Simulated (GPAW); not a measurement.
Two runs for the Zr L₃ edge of atom 1 in ZrO2 (Cubic zirconia, Fm-3m). Run A: GPAW, PBE, full core hole (charged cell), 18-atom cell with 6.2 Å between holes, 4×5×5 k points, dipole transitions, Gaussian full width 1.57 eV up to 4 eV, rising linearly to 3.5 eV at 25 eV. Run B differs in one choice.

Energy from the lowest empty level; intensity scaled to a mean of 1 over the first 20 eV:

```tsv
E (eV)	A	B
-2.00	0.02	0.02
-1.25	0.41	0.37
-0.50	2.46	2.29
0.25	4.32	4.21
1.00	2.86	2.67
1.75	3.31	2.49
2.50	4.78	4.02
3.25	4.13	4.50
4.00	1.95	3.07
4.75	0.58	0.94
5.50	0.46	0.42
6.25	0.42	0.46
7.00	0.28	0.38
7.75	0.16	0.25
8.50	0.14	0.17
9.25	0.16	0.17
10.00	0.17	0.18
10.75	0.18	0.17
11.50	0.18	0.16
12.25	0.20	0.16
13.00	0.20	0.18
13.75	0.18	0.20
14.50	0.17	0.19
15.25	0.20	0.20
16.00	0.28	0.24
16.75	0.38	0.32
17.50	0.49	0.42
18.25	0.57	0.52
19.00	0.57	0.58
19.75	0.51	0.56
20.50	0.42	0.48
21.25	0.35	0.40
22.00	0.31	0.33
22.75	0.30	0.29
23.50	0.33	0.29
24.25	0.38	0.31
25.00	0.42	0.36
25.75	0.43	0.40
26.50	0.42	0.42
27.25	0.40	0.41
28.00	0.39	0.39
28.75	0.41	0.37
29.50	0.45	0.38
30.25	0.51	0.42
31.00	0.56	0.47
31.75	0.59	0.52
```

The database entry behind the starting cell differs from later determinations by our own check (about 0.5 % short), so it need not match the best structure at ambient conditions.

Q: What was changed?
a) the volume of the cell
b) the k mesh of the field
c) the size of the supercell
d) the plane-wave cutoff

(a): run B changes the volume scale from 1 to 0.94. The scaled spectrum changes by 18 % r.m.s. The highest intensity below 24 eV goes from 2.6 eV (4.84) to 3.2 eV (4.53). Other settings could leave a like mark; this is the one that was changed.

Wall times of the underlying runs (GPAW, PBE, ZrO2, cutoff 500 eV), all on 4 MPI ranks of Intel Xeon Platinum 8488C (Sapphire Rapids), shared host:

| run | atoms | k-mesh | spectrum's k-mesh | empty bands | core hole | wall time |
| --- | --- | --- | --- | --- | --- | --- |
| SCF | 3 | 8×8×8 | – | – | – | 6.7 s |
| core-level spectrum | 18 | 3×4×4 | 4×5×5 | 149 | FCH | 4.6 min |
| core-level spectrum | 18 | 3×4×4 | 4×5×5 | 142 | FCH | 5.5 min |

[Banner, clock and machine lines of the logs are left out without a mark of their own.]

[Logs are printed without paths, hosts, clocks, repeated set-up lines and the standing remarks that a program may print on its own settings, such as how far it seeks lower states.]

[Hosts, paths, dates, database ids (printed as entryN), source tags and the programs' standing remarks are cut or masked in the printed files.]

[Lists of maxima count a maximum above −3 eV only where it reaches 4 % of the highest in the window and stands out from its surroundings by 2 % of it (1.5 % where it reaches 55 %); shoulders and weaker maxima are passed over, and of the rest the first, up to two pre-edge ones and the few strongest are named.]
